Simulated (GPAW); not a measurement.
**W2C: plasmons and their dispersion**

Wanted: the plasmon energy of W2C and how it moves with q.

Main program and level: GPAW 26.7.0; DFT, PBE, plane-wave PAW (GPAW data sets), scalar-relativistic, RPA, finite momentum transfer.

**1. Starting point**

The structure is trigonal, space group P-3m1 (No. 164). The conventional cell has a = 3.070 Å, b = 3.070 Å, c = 4.678 Å, α = 90.00°, β = 90.00°, γ = 120.00°. Nearest to W lie 3 C at 2.13 Å. C has 6 W at 2.13 Å nearest. Farther neighbours are not listed.

Structure file:

```xyz
3
Lattice="3.0700 0.0000 0.0000 -1.5350 2.6587 0.0000 0.0000 0.0000 4.6784" Properties=species:S:1:pos:R:3 pbc="T T T"
W     1.5350    0.8862    1.1868
W     0.0000    1.7725    3.4917
C     0.0000    0.0000    0.0000
```

**2. Bands for the response**

The response needs many more empty bands than the density does.

This step: DFT, PBE, plane-wave PAW (GPAW data sets), scalar-relativistic, bands at fixed density (GPAW 26.7.0).

Input file nscf.py:

```python
from ase.dft.bandgap import bandgap
from gpaw import GPAW, FermiDirac

calc = GPAW('gs.gpw').fixed_density(kpts={'size': (18, 18, 9), 'gamma': True}, nbands=52, convergence={'bands': 46},
                                    occupations=FermiDirac(0.05), txt='nscf.txt')
print('gap (eV)', bandgap(calc, output=None)[0])
print('direct gap (eV)', bandgap(calc, direct=True, output=None)[0])
print('top band over the Fermi level (eV)', min(calc.get_eigenvalues(kpt=k)[45] for k in range(len(calc.get_ibz_k_points()))) - calc.get_fermi_level())
calc.write('full.gpw', mode='all')
```

Launch:

```sh
OMP_NUM_THREADS=1 python nscf.py
```

Numbers of over 12 decimals in the logs are rounded to 6 here.

Log:

```text
Diagonalizing LCAO Hamiltonian
Converting LCAO to pw mode
convergence criteria:
- Maximum integral of absolute [eigenst]ate change: 4e-08 eV^2 / valence electron
maximum number of iterations: 150

SCF iterations
|iter     |      energy | eigst |  dens |
|iter:   1||             | +3.24 |       |
|iter:   2||             | +2.04 |       |
|iter:   3||             | +0.78 |       |
[...]
|iter:   9||             | -5.81 |       |
|iter:  10||             | -6.94 |       |
|iter:  11||             | -7.57c|       |
SCF steps: 11
  __  _  _
 | _ |_)|_||  |
 |__||  | ||/\| - 26.7.0

Versions:
  Python: 3.12.14
  ASE:    3.29.0
  Numpy:  2.5.5
  Scipy:  1.18.1
  Libxc:  7.0.0

Input parameters:
  mode=PW(ecut=500.0),
  convergence={'bands': 46},
  gpts=array([16, 16, 25]),
  kpts=MonkhorstPack(size=(18, 18, 9), gamma=True),
  maxiter=150,
  nbands=52,
  occupations=Occupations(name='fermi-dirac', width=0.05, fixmagmom=False),
  parallel={},
  xc=XC(name='PBE')

--- standard output ---
gap (eV) 0.0
direct gap (eV) 0.0
top band over the Fermi level (eV) 35.388946
```

Elapsed: 3.8 min, on 1 thread of Arm Neoverse V1, shared host; peak memory 0.46 GiB.

**3. Loss at finite momentum**

At finite momentum transfer the loss function −Im 1/ε shows plasmons and single-particle transitions.

This step: DFT, PBE, plane-wave PAW (GPAW data sets), scalar-relativistic, RPA, finite momentum transfer (GPAW 26.7.0).

Input file eels.py:

```python
import numpy as np
from gpaw.response.df import DielectricFunction

df = DielectricFunction('full.gpw', frequencies={'type': 'nonlinear', 'domega0': 0.03, 'omega2': 8},
                        ecut=50,
                        eta=0.15,
                        nbands=46,
                        txt='df.txt')
for i, q_c in enumerate([[0.0555555556, 0.0000000000, 0.0000000000], [0.1666666667, 0.0000000000, 0.0000000000], [0.2222222222, 0.0000000000, 0.0000000000], [0.2777777778, 0.0000000000, 0.0000000000], [0.3333333333, 0.0000000000, 0.0000000000], [0.4444444444, 0.0000000000, 0.0000000000]]):
    df.get_eels_spectrum(xc='RPA', q_c=np.array(q_c), filename=f'eels_{i}.csv')
```

Launch:

```sh
OMP_NUM_THREADS=1 python eels.py
```

Log:

```text
Using integrator: PointIntegrator
NonLinearFrequencyDescriptor(from 0.000 to 114.687 eV, 552 points)
Nonperiodic BCs:  [False False False]
Using integrator: PointIntegrator
NonLinearFrequencyDescriptor(from 0.000 to 114.687 eV, 552 points)
Nonperiodic BCs:  [False False False]
Using integrator: PointIntegrator

Calculating chi0 body with:
    Ground state adapter containing:
    Number of spins: 1
    Number of kpoints: 2916
    Number of irreducible kpoints: 293
    Number of completely occupied states: 15
    Number of partially occupied states: 20

    Linear response parametrization:
    q_c: [0.0555555556, 0.0, 0.0]
    Number of frequency points: 552
    Planewave cutoff: 50.0
    Number of bands: 46
    Number of planewaves: 29
    Broadening (eta): 0.15

Integrating chi0 body.

Symmetries of q_c:
    Direct symmetries (Uq -> q): 2
    Indirect symmetries (TUq -> q): 0
In total 2 allowed symmetries.

1539 groups of equivalent kpoints. 47.222222% reduction.

Integral kind: spectral function
```

The job ended after 8.7 min (1 thread; peak memory 0.28 GiB).

Numbers from this step:

- centre of weight of the strongest loss peak in the window: 26.17 eV

The momentum lies along (0.87, 0.50, 0.00); shown as far as the bands summed reach, 35 eV; sum at mesh points, not converged in k. Table of loss function −Im 1/ε(q,E) by energy loss; read off at these points:

| energy loss (eV) | q = 0.13 Å⁻¹ | q = 0.39 Å⁻¹ | q = 0.53 Å⁻¹ | q = 0.66 Å⁻¹ | q = 0.79 Å⁻¹ | q = 1.05 Å⁻¹ |
| --- | --- | --- | --- | --- | --- | --- |
| 0.0 | 0 | 0 | 0 | 0 | 0 | 0 |
| 1.0 | 0.0160 | 0.0123 | 0.0120 | 0.0101 | 0.00921 | 0.00984 |
| 2.0 | 0.0386 | 0.0284 | 0.0265 | 0.0233 | 0.0219 | 0.0213 |
| 3.0 | 0.0627 | 0.0551 | 0.0447 | 0.0414 | 0.0424 | 0.0432 |
| 4.0 | 0.0575 | 0.0628 | 0.0674 | 0.0655 | 0.0586 | 0.0557 |
| 5.0 | 0.0670 | 0.0715 | 0.0721 | 0.0777 | 0.0789 | 0.0749 |
| 6.0 | 0.0967 | 0.0927 | 0.0922 | 0.0895 | 0.0876 | 0.0743 |
| 7.0 | 0.139 | 0.125 | 0.119 | 0.111 | 0.106 | 0.102 |
| 8.0 | 0.148 | 0.146 | 0.147 | 0.141 | 0.133 | 0.132 |
| 9.0 | 0.152 | 0.155 | 0.161 | 0.170 | 0.173 | 0.159 |
| 10.0 | 0.140 | 0.156 | 0.167 | 0.173 | 0.187 | 0.191 |
| 11.0 | 0.183 | 0.183 | 0.184 | 0.188 | 0.205 | 0.218 |
| 12.0 | 0.236 | 0.240 | 0.247 | 0.239 | 0.240 | 0.251 |
| 13.0 | 0.239 | 0.257 | 0.263 | 0.269 | 0.274 | 0.265 |
| 14.0 | 0.259 | 0.254 | 0.256 | 0.267 | 0.269 | 0.273 |
| 15.0 | 0.248 | 0.266 | 0.271 | 0.273 | 0.277 | 0.290 |
| 16.0 | 0.297 | 0.314 | 0.326 | 0.338 | 0.346 | 0.347 |
| 17.0 | 0.397 | 0.388 | 0.395 | 0.411 | 0.416 | 0.404 |
| 18.0 | 0.514 | 0.555 | 0.549 | 0.547 | 0.535 | 0.506 |
| 19.0 | 0.759 | 0.701 | 0.709 | 0.682 | 0.652 | 0.574 |
| 20.0 | 0.866 | 0.793 | 0.746 | 0.721 | 0.695 | 0.641 |
| 21.0 | 0.828 | 0.864 | 0.849 | 0.821 | 0.787 | 0.720 |
| 22.0 | 1.09 | 1.01 | 0.957 | 0.880 | 0.839 | 0.772 |
| 23.0 | 1.55 | 1.42 | 1.34 | 1.22 | 1.09 | 0.874 |
| 24.0 | 2.13 | 1.83 | 1.63 | 1.45 | 1.27 | 0.958 |
| 25.0 | 2.26 | 2.01 | 1.79 | 1.57 | 1.37 | 0.987 |
| 25.8 | 2.87 | 2.41 | 2.10 | 1.80 | 1.50 | 1.03 |
| 26.0 | 2.82 | 2.39 | 2.14 | 1.81 | 1.52 | 1.03 |
| 27.0 | 2.20 | 2.15 | 2.01 | 1.79 | 1.55 | 1.13 |
| 27.8 | 2.49 | 2.38 | 2.18 | 1.91 | 1.70 | 1.31 |
| 28.0 | 2.45 | 2.50 | 2.28 | 2.02 | 1.79 | 1.34 |
| 28.2 | 2.27 | 2.38 | 2.26 | 2.07 | 1.85 | 1.34 |
| 29.0 | 1.68 | 1.74 | 1.71 | 1.70 | 1.57 | 1.25 |
| 30.0 | 1.26 | 1.33 | 1.44 | 1.54 | 1.53 | 1.23 |
| 31.0 | 0.978 | 1.10 | 1.21 | 1.39 | 1.47 | 1.29 |
| 32.0 | 0.769 | 0.862 | 0.927 | 1.06 | 1.20 | 1.22 |
| 33.0 | 0.548 | 0.591 | 0.663 | 0.785 | 0.899 | 1.07 |
| 34.0 | 0.375 | 0.432 | 0.475 | 0.559 | 0.656 | 0.853 |
| 35.0 | 0.285 | 0.318 | 0.356 | 0.424 | 0.503 | 0.696 |

The loss function −Im 1/ε(q,E) (q = 0.13 Å⁻¹) has its highest peak at 25.8 eV.

**4. Summary of results**

| Item | Value |
| --- | --- |
| centre of weight of the strongest loss peak in the window (loss at finite momentum, q = 0.13 per Å) | 26.2 eV |

**Reading.** At q = 0.13 Å⁻¹ the loss function has distinct maxima near 24.1 eV, 25.8 eV and 27.8 eV. Loss at finite momentum: the centre of weight of the main loss peak, taken over the points above half height, moves from 26.2 eV at q = 0.13 Å⁻¹ to 27.9 eV at 0.79 Å⁻¹. Heights and fine structure depend on the k-mesh and the broadening typed. Spin-orbit coupling is left out although heavy atoms are present. The window ends at 35 eV, and stronger loss can lie above it. 

[Machine, clock and banner lines and Python warnings are left out of the logs.]

[Logs are printed without paths, hosts, clocks, repeated set-up lines and the standing remarks that a program may print on its own settings, such as how far it seeks lower states.]

[Hosts, paths, dates, database ids (printed as entryN), source tags and the programs' standing remarks are cut or masked in the printed files.]
